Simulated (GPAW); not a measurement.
Planning a run of GPAW 26.7.0 on SnSeS (P3m1). The input:

```python
import json
import numpy as np
from gpaw.mpi import world
from gpaw.response.g0w0 import G0W0

gw = G0W0('full.gpw',
    filename='gw',
    kpts=[0, 2, 23],
    bands=(11, 15),
    ecut=39,
    nbands=43,
    integrate_gamma='WS',
    ppa=True)
gw.calculate()
res = {mode: {k: v for k, v in r.items() if k != 'sigma_eskwn'}
       for mode, r in gw.all_results.items()}

if world.rank == 0:
    with open('result.json', 'w') as f:
        json.dump(res, f, default=lambda x: x.tolist())
```

```sh
mpirun -n 4 gpaw python run.py
```

The stored states that it reads are on a 6×6×4 mesh. The structure is trigonal, space group P3m1 (No. 156). The conventional cell has a = 3.760 Å, b = 3.760 Å, c = 6.364 Å, α = 90.00°, β = 90.00°, γ = 120.00°. Sn has 3 S at 2.61 Å and 3 Se at 2.69 Å nearest. Nearest to Se lie 3 Sn at 2.69 Å. S has 3 Sn at 2.61 Å nearest. Farther neighbours and most contacts between anions are not listed.

Estimate wall time and host memory on 4 MPI ranks of Arm Neoverse V2, shared host.

It took 36 s; on shared hardware allow 18 s to 71 s. Peak host memory was 1.7 GiB.

The screening grows as filled bands × empty bands × pairs of k points, times the square of the screening basis for the matrix.

[Paths, hosts, dates, memory and timing lines, banners, echoed tables and standing remarks are left out of the program output.]

[Logs are printed without paths, hosts, clocks, repeated set-up lines and the standing remarks that a program may print on its own settings, such as how far it seeks lower states.]

[Runs of the session that timed out or met a known fault of the program may be left out.]

[Hosts, paths, dates, database ids (printed as entryN), source tags and the programs' standing remarks are cut or masked in the printed files.]
